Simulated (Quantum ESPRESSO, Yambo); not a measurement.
SnO2 (Cassiterite), treated twice.

```
Sn O
1.0
     4.73800    0.00000    0.00000
     0.00000    4.73800    0.00000
     0.00000    0.00000    3.18650
Sn O
2 4
Direct
  0.00000 0.00000 0.00000
  0.50000 0.50000 0.50000
  0.30710 0.30710 0.00000
  0.19290 0.80710 0.50000
  0.69290 0.69290 0.00000
  0.80710 0.19290 0.50000
```

The cell and positions come from the Crystallography Open Database and are kept as given unless a step says otherwise.

The first (Yambo, G0W0 on PBE, norm-conserving files, 4×4×4 mesh, 121 bands, screening to 122.5 eV, Godby-Needs plasmon pole) moved the gap on the mesh from 1.29 eV to 2.73 eV.

Question: What gap does the second give (Yambo, one-shot Hartree-Fock on PBE, norm-conserving files, 4×4×4 mesh, 121 bands, static)?

11.02 eV, that is +8.30 eV from the first. Without screening, exchange opens the gap far too much.

The 4×4×4 mesh is coarse for this cell, which bears on the long-range parts of exchange and screening.

The many-body steps are scalar-relativistic: spin-orbit coupling is not in them.

Measured cost of this study's runs, whether or not they are used above (SnO2, 6 atoms, cutoff 84 Ry), all on 4 MPI ranks of Arm Neoverse V1, shared host:

| program | run | level | k-mesh | bands | screening cutoff | frequencies | wall time |
| --- | --- | --- | --- | --- | --- | --- | --- |
| Quantum ESPRESSO's pw.x | SCF | PBE | 4×4×6 | – | – | – | 36 s |
| Quantum ESPRESSO's pw.x | states at fixed density | PBE | 4×4×4 | 247 | – | – | 1.8 min |

Each time is that of one step. Some steps read the files of earlier runs, which need not all be listed here.

[Paths, hosts, dates, memory and timing lines, banners, echoed tables and standing remarks are left out of the program output.]

[Logs are printed without paths, hosts, clocks, repeated set-up lines and the standing remarks that a program may print on its own settings, such as how far it seeks lower states.]

[Runs of the session that timed out or met a known fault of the program may be left out.]

[Hosts, paths, dates, database ids (printed as entryN), source tags and the programs' standing remarks are cut or masked in the printed files.]

[This study's Quantum ESPRESSO runs used version 7.5.]
